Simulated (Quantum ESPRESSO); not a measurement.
## Grüneisen parameters and expansion of BeS (F-43m)

Which modes of BeS drive its thermal expansion?

Experimental results on record:
- heat capacity C_P per formula unit 34.2 J/mol/K and bulk modulus 105 GPa near room temperature (given in “High-Throughput Prediction of Finite-Temperature Properties using the Quasi-Harmonic Approximation”, 2016, arXiv:1603.06924)

Calculated with Quantum ESPRESSO 7.5; DFT LDA, scalar-relativistic, plane waves, PseudoDojo norm-conserving pseudopotentials.

The database entry behind the starting cell differs from later determinations by our own check (0.1 to 0.3 % short, probably kX units), so it need not match the best structure at ambient conditions.

## (1) The starting structure

The structure is cubic, space group F-43m (No. 216). Conventional cell: a = 4.850 Å, b = 4.850 Å, c = 4.850 Å, α = 90.00°, β = 90.00°, γ = 90.00°. Nearest to Be lie 4 S at 2.10 Å. Nearest to S lie 4 Be at 2.10 Å. Farther neighbours and most contacts between anions are not listed.

Coordinates:

```cif
data_structure
_symmetry_space_group_name_H-M 'P 1'
_symmetry_Int_Tables_number 1
_cell_length_a 3.4295
_cell_length_b 3.4295
_cell_length_c 3.4295
_cell_angle_alpha 60.000
_cell_angle_beta 60.000
_cell_angle_gamma 60.000
_cell_volume 28.52
loop_
_atom_site_label
_atom_site_type_symbol
_atom_site_fract_x
_atom_site_fract_y
_atom_site_fract_z
_atom_site_occupancy
Be1 Be 0.00000 0.00000 0.00000 1
S2 S 0.25000 0.25000 0.25000 1
```

## (2) A first coarse run

A cheap single point shows whether the cell is a metal or an insulator and how far it is from rest; that sets the k-mesh and the occupations of what follows.

probe.in

```
 &control
    calculation='scf',
    prefix='x',
    outdir='./tmp',
    pseudo_dir='./pseudo',
    tprnfor=.true.,
    tstress=.true.,
    verbosity='high',
 /
 &system
    ibrav=0,
    nat=2,
    ntyp=2,
    ecutwfc=88.0,
    occupations='smearing',
    smearing='gaussian',
    degauss=0.01,
 /
 &electrons
    conv_thr=1.0d-07,
    mixing_beta=0.7,
    electron_maxstep=100,
 /
ATOMIC_SPECIES
 Be      9.0122  Be.upf
 S      32.0600  S.upf
CELL_PARAMETERS angstrom
     0.000000000    2.425000000    2.425000000
     2.425000000    0.000000000    2.425000000
     2.425000000    2.425000000    0.000000000
ATOMIC_POSITIONS crystal
 Be     0.000000000   0.000000000   0.000000000
 S      0.250000000   0.250000000   0.250000000
K_POINTS automatic
 6 6 6 0 0 0
```

Started as:

```sh
> OMP_NUM_THREADS=1 mpirun -n 8 pw.x -nk 8 -in probe.in > probe.out
```

The program printed:

```text
Program PWSCF v.7.5

     This program is part of the open-source Quantum ESPRESSO suite
     for quantum simulation of materials; please cite
         "P. Giannozzi et al., J. Phys.:Condens. Matter 21 395502 (2009);
         "P. Giannozzi et al., J. Phys.:Condens. Matter 29 465901 (2017);
         "P. Giannozzi et al., J. Chem. Phys. 152 154105 (2020);
     in publications or presentations arising from this work. More details at

     Message from routine setup:
     using ibrav=0 with symmetry is DISCOURAGED, use correct ibrav instead

     G-vector sticks info
     --------------------
     sticks:   dense  smooth     PW     G-vecs:    dense   smooth      PW
     Sum        1027    1027    301                21595    21595    3479

     Using Slab Decomposition

     bravais-lattice index     =            0
     lattice parameter (alat)  =       6.4808  a.u.
     unit-cell volume          =     192.4695 (a.u.)^3
     number of atoms/cell      =            2
     number of atomic types    =            2
     number of electrons       =        10.00
     number of Kohn-Sham states=            9
     kinetic-energy cutoff     =      88.0000  Ry
     charge density cutoff     =     352.0000  Ry
     scf convergence threshold =      1.0E-07
     mixing beta               =       0.7000
     number of iterations used =            8  plain     mixing
     Exchange-correlation= SLA  PW   NOGX NOGC
                           (   1   4   0   0   0   0   0)

     celldm(1)=   6.480755  celldm(2)=   0.000000  celldm(3)=   0.000000
     celldm(4)=   0.000000  celldm(5)=   0.000000  celldm(6)=   0.000000

     crystal axes: (cart. coord. in units of alat)
               a(1) = (   0.000000   0.707107   0.707107 )
               a(2) = (   0.707107   0.000000   0.707107 )
               a(3) = (   0.707107   0.707107   0.000000 )

     reciprocal axes: (cart. coord. in units 2 pi/alat)
               b(1) = ( -0.707107  0.707107  0.707107 )
               b(2) = (  0.707107 -0.707107  0.707107 )
               b(3) = (  0.707107  0.707107 -0.707107 )

     PseudoPot. # 1 for Be read from file:
     ./pseudo/Be.upf
     Pseudo is Norm-conserving, Zval =  4.0
     Using radial grid of 1358 points,  4 beta functions with:
                l(1) =   0
                l(2) =   0
                l(3) =   1
                l(4) =   1

     PseudoPot. # 2 for S  read from file:
     ./pseudo/S.upf
     Pseudo is Norm-conserving + core correction, Zval =  6.0
     Using radial grid of 1132 points,  6 beta functions with:
                l(1) =   0
                l(2) =   0
                l(3) =   1
                l(4) =   1
                l(5) =   2
                l(6) =   2

     atomic species   valence    mass     pseudopotential
     Be                4.00     9.01220     Be( 1.00)
     S                 6.00    32.06000     S ( 1.00)

     24 Sym. Ops. (no inversion) found

                                    s                        frac. trans.

      isym =  1     identity

 cryst.   s( 1) = (     1          0          0      )
                  (     0          1          0      )
                  (     0          0          1      )

 cart.    s( 1) = (  1.0000000 -0.0000000  0.0000000 )
                  ( -0.0000000  1.0000000  0.0000000 )
                  ( -0.0000000  0.0000000  1.0000000 )

      isym =  2     180 deg rotation - cart. axis [0,0,1]

 cryst.   s( 2) = (     0          1         -1      )
                  (     1          0         -1      )
                  (     0          0         -1      )

 cart.    s( 2) = ( -1.0000000  0.0000000  0.0000000 )
                  (  0.0000000 -1.0000000  0.0000000 )
                  (  0.0000000 -0.0000000  1.0000000 )

      isym =  3     180 deg rotation - cart. axis [0,1,0]

 cryst.   s( 3) = (     0         -1          1      )
                  (     0         -1          0      )
                  (     1         -1          0      )

 cart.    s( 3) = ( -1.0000000 -0.0000000 -0.0000000 )
                  (  0.0000000  1.0000000 -0.0000000 )
                  (  0.0000000  0.0000000 -1.0000000 )

      isym =  4     180 deg rotation - cart. axis [1,0,0]

 cryst.   s( 4) = (    -1          0          0      )
                  (    -1          0          1      )
                  (    -1          1          0      )

 cart.    s( 4) = (  1.0000000  0.0000000 -0.0000000 )
                  ( -0.0000000 -1.0000000 -0.0000000 )
                  ( -0.0000000 -0.0000000 -1.0000000 )

      isym =  5     120 deg rotation - cart. axis [-1,-1,-1]

 cryst.   s( 5) = (     0          0          1      )
[...]
cart.    s( 5) = (  0.0000000  1.0000000 -0.0000000 )
[...]
isym =  6     120 deg rotation - cart. axis [-1,1,1]

 cryst.   s( 6) = (     1         -1          0      )
[...]
cart.    s( 6) = ( -0.0000000 -1.0000000 -0.0000000 )
[...]
isym =  7     120 deg rotation - cart. axis [1,1,-1]

 cryst.   s( 7) = (    -1          1          0      )
[...]
cart.    s( 7) = ( -0.0000000  1.0000000  0.0000000 )
[...]
isym =  8     120 deg rotation - cart. axis [1,-1,1]

 cryst.   s( 8) = (     0          0         -1      )
[...]
cart.    s( 8) = (  0.0000000 -1.0000000  0.0000000 )
[...]
isym =  9     120 deg rotation - cart. axis [1,1,1]

 cryst.   s( 9) = (     0          1          0      )
[...]
cart.    s( 9) = ( -0.0000000  0.0000000  1.0000000 )
[...]
isym = 10     120 deg rotation - cart. axis [-1,1,-1]

 cryst.   s(10) = (    -1          0          1      )
[...]
cart.    s(10) = (  0.0000000 -0.0000000  1.0000000 )
[...]
isym = 11     120 deg rotation - cart. axis [1,-1,-1]

 cryst.   s(11) = (     1          0         -1      )
[...]
cart.    s(11) = (  0.0000000  0.0000000 -1.0000000 )
[...]
isym = 12     120 deg rotation - cart. axis [-1,-1,1]

 cryst.   s(12) = (     0         -1          0      )
[...]
cart.    s(12) = ( -0.0000000 -0.0000000 -1.0000000 )
[...]
isym = 13     inv. 180 deg rotation - cart. axis [1,1,0]

 cryst.   s(13) = (     1          0         -1      )
[...]
cart.    s(13) = (  0.0000000 -1.0000000  0.0000000 )
[...]
isym = 14     inv. 180 deg rotation - cart. axis [1,-1,0]

[...]
13.0523

     occupation numbers
     1.0000   1.0000   1.0000   1.0000   1.0000   0.0000   0.0000   0.0000
     0.0000

          k = 0.2357 0.2357-0.2357 (  2695 PWs)   bands (ev):

   -92.0155  -7.2141   0.7565   4.5189   4.5189  10.7279  11.8701  11.8702
    15.5157

     occupation numbers
     1.0000   1.0000   1.0000   1.0000   1.0000   0.0000   0.0000   0.0000
     0.0000

          k =-0.3536-0.3536 0.3536 (  2692 PWs)   bands (ev):

   -92.0155  -6.6826  -0.4801   4.3131   4.3131  10.6998  11.7702  11.7702
    16.2810

     occupation numbers
     1.0000   1.0000   1.0000   1.0000   1.0000   0.0000   0.0000   0.0000
     0.0000

          k = 0.2357 0.0000-0.0000 (  2694 PWs)   bands (ev):

   -92.0156  -7.8913   3.8091   4.4122   4.4122  10.1761  12.4565  12.4565
    12.4689

     occupation numbers
     1.0000   1.0000   1.0000   1.0000   1.0000   0.0000   0.0000   0.0000
     0.0000

          k = 0.3536 0.1179-0.1179 (  2693 PWs)   bands (ev):

   -92.0155  -7.2584   1.6421   3.8552   3.8919  10.3447  12.6982  12.9471
    13.3510

     occupation numbers
     1.0000   1.0000   1.0000   1.0000   1.0000   0.0000   0.0000   0.0000
     0.0000

          k =-0.2357-0.4714 0.4714 (  2668 PWs)   bands (ev):

   -92.0155  -6.5720  -0.0269   3.1997   3.7960  10.5887  12.6287  13.0638
    15.0272

     occupation numbers
     1.0000   1.0000   1.0000   1.0000   1.0000   0.0000   0.0000   0.0000
     0.0000

          k =-0.1179-0.3536 0.3536 (  2690 PWs)   bands (ev):

   -92.0155  -6.7550   0.3637   2.9224   4.2493  11.1144  12.5428  12.6201
    15.4083

     occupation numbers
     1.0000   1.0000   1.0000   1.0000   1.0000   0.0000   0.0000   0.0000
     0.0000

          k = 0.0000-0.2357 0.2357 (  2690 PWs)   bands (ev):

[...]
occupation numbers
[...]
k = 0.4714 0.0000-0.0000 (  2690 PWs)   bands (ev):

[...]
occupation numbers
[...]
k =-0.1179-0.5893 0.5893 (  2678 PWs)   bands (ev):

[...]
occupation numbers
[...]
k =-0.0000-0.4714 0.4714 (  2662 PWs)   bands (ev):

[...]
occupation numbers
[...]
k =-0.7071 0.0000 0.0000 (  2698 PWs)   bands (ev):

   -92.0155  -6.1390   0.3240   2.6871   2.6871   8.2606  10.1497  17.9045
    17.9046

     occupation numbers
     1.0000   1.0000   1.0000   1.0000   1.0000   0.0000   0.0000   0.0000
     0.0000

          k =-0.2357-0.4714 0.7071 (  2692 PWs)   bands (ev):

   -92.0155  -6.6379   0.9413   2.3389   3.4202  10.9473  12.1954  13.0659
    15.4680

     occupation numbers
     1.0000   1.0000   1.0000   1.0000   1.0000   0.0000   0.0000   0.0000
     0.0000

          k =-0.1179-0.3536 0.5893 (  2684 PWs)   bands (ev):

   -92.0155  -6.2508   0.4558   1.8898   2.9351  11.3621  12.2254  14.6965
    15.4163

     occupation numbers
     1.0000   1.0000   1.0000   1.0000   1.0000   0.0000   0.0000   0.0000
     0.0000

          k =-0.7071 0.2357 0.0000 (  2680 PWs)   bands (ev):

   -92.0155  -6.0960   0.7478   1.9043   2.1112  10.3228  11.8826  15.1897
    15.6792

     occupation numbers
     1.0000   1.0000   1.0000   1.0000   1.0000   0.0000   0.0000   0.0000
     0.0000

     the Fermi energy is     6.9450 ev

!    total energy              =     -49.94153016 Ry
     estimated scf accuracy    <       0.00000003 Ry
     smearing contrib. (-TS)   =      -0.00000000 Ry
     internal energy E=F+TS    =     -49.94153016 Ry

     The total energy is F=E-TS. E is the sum of the following terms:
     one-electron contribution =     -16.22284725 Ry
     hartree contribution      =       7.52622579 Ry
     xc contribution           =     -11.03208090 Ry
     ewald contribution        =     -30.21282779 Ry

     convergence has been achieved in   5 iterations

     Forces acting on atoms (cartesian axes, Ry/au):

     atom    1 type  1   force =     0.00000000    0.00000000    0.00000000
     atom    2 type  2   force =     0.00000000    0.00000000    0.00000000
     The non-local contrib.  to forces
     atom    1 type  1   force =    -0.00000000   -0.00000000    0.00000000
     atom    2 type  2   force =    -0.00000000    0.00000000   -0.00000000
     The ionic contribution  to forces
     atom    1 type  1   force =     0.00000000    0.00000000    0.00000000
     atom    2 type  2   force =     0.00000000   -0.00000000    0.00000000
     The local contribution  to forces
     atom    1 type  1   force =    -0.00000000   -0.00000000   -0.00000000
     atom    2 type  2   force =    -0.00000000   -0.00000000   -0.00000000
     The core correction contribution to forces
     atom    1 type  1   force =     0.00000000    0.00000000    0.00000000
     atom    2 type  2   force =    -0.00000000    0.00000000   -0.00000000
     The Hubbard contrib.    to forces
     atom    1 type  1   force =     0.00000000    0.00000000    0.00000000
     atom    2 type  2   force =     0.00000000    0.00000000    0.00000000
     The SCF correction term to forces
     atom    1 type  1   force =     0.00000000   -0.00000000    0.00000000
     atom    2 type  2   force =    -0.00000000    0.00000000   -0.00000000

     Total force =     0.000000     Total SCF correction =     0.000000

     Computing stress (Cartesian axis) and pressure

          total   stress  (Ry/bohr**3)                   (kbar)     P=      -31.97
  -0.00021734   0.00000000  -0.00000000          -31.97        0.00       -0.00
   0.00000000  -0.00021734   0.00000000            0.00      -31.97        0.00
   0.00000000   0.00000000  -0.00021734            0.00        0.00      -31.97

     kinetic stress (kbar)  12729.19      0.00     -0.00
                               -0.00  12729.19     -0.00
                               -0.00     -0.00  12729.19

     local   stress (kbar)  -2163.94      0.00      0.00
                                0.00  -2163.94      0.00
                                0.00      0.00  -2163.94

     nonloc. stress (kbar)  -2392.81      0.00      0.00
                                0.00  -2392.81      0.00
                                0.00      0.00  -2392.81

     hartree stress (kbar)   1917.44      0.00      0.00
                                0.00   1917.44      0.00
                                0.00      0.00   1917.44

     exc-cor stress (kbar)   -923.91      0.00      0.00
                                0.00   -923.91      0.00
                                0.00      0.00   -923.91

     corecor stress (kbar)  -1500.69      0.00      0.00
                                0.00  -1500.69      0.00
                                0.00      0.00  -1500.69

     ewald   stress (kbar)  -7697.26     -0.00     -0.00
                               -0.00  -7697.26      0.00
                               -0.00      0.00  -7697.26

     hubbard stress (kbar)      0.00      0.00      0.00
                                0.00      0.00      0.00
                                0.00      0.00      0.00

     DFT-D   stress (kbar)      0.00      0.00      0.00
[...]
XDM     stress (kbar)      0.00      0.00      0.00
[...]
dft-nl  stress (kbar)      0.00      0.00      0.00
                                0.00      0.00      0.00
                                0.00      0.00      0.00

     TS-vdW  stress (kbar)      0.00      0.00      0.00
                                0.00      0.00      0.00
                                0.00      0.00      0.00

     MDB     stress (kbar)      0.00      0.00      0.00
                                0.00      0.00      0.00
                                0.00      0.00      0.00

     3D-RISM stress (kbar)      0.00      0.00      0.00
                                0.00      0.00      0.00
                                0.00      0.00      0.00

     Writing all to output data dir ./tmp/x.save/ :
     XML data file, charge density, pseudopotentials, collected wavefunctions

   JOB DONE.
```

Elapsed: 1.5 s, on 8 MPI ranks of Arm Neoverse V1, shared host; 11 s of CPU time.

A gap read on the k-mesh alone can miss the band edges.

Numbers from this step:

```
volume per atom   : 14.26 Å³
pressure          : -3.197 GPa
gap on the k-mesh : 2.903 eV
```

The start is under -3.2 GPa at this level and looks like an insulator or semiconductor on this mesh.

(Part 1 of 8 ends here.)

[Logs are printed without paths, hosts, clocks, repeated set-up lines and the standing remarks that a program may print on its own settings, such as how far it seeks lower states.]

[Hosts, paths, dates, database ids (printed as entryN), source tags and the programs' standing remarks are cut or masked in the printed files.]

[A step with changed settings may run another functional than the one named; its input shows which.]

[Of the runs on displaced cells, only some may be shown.]
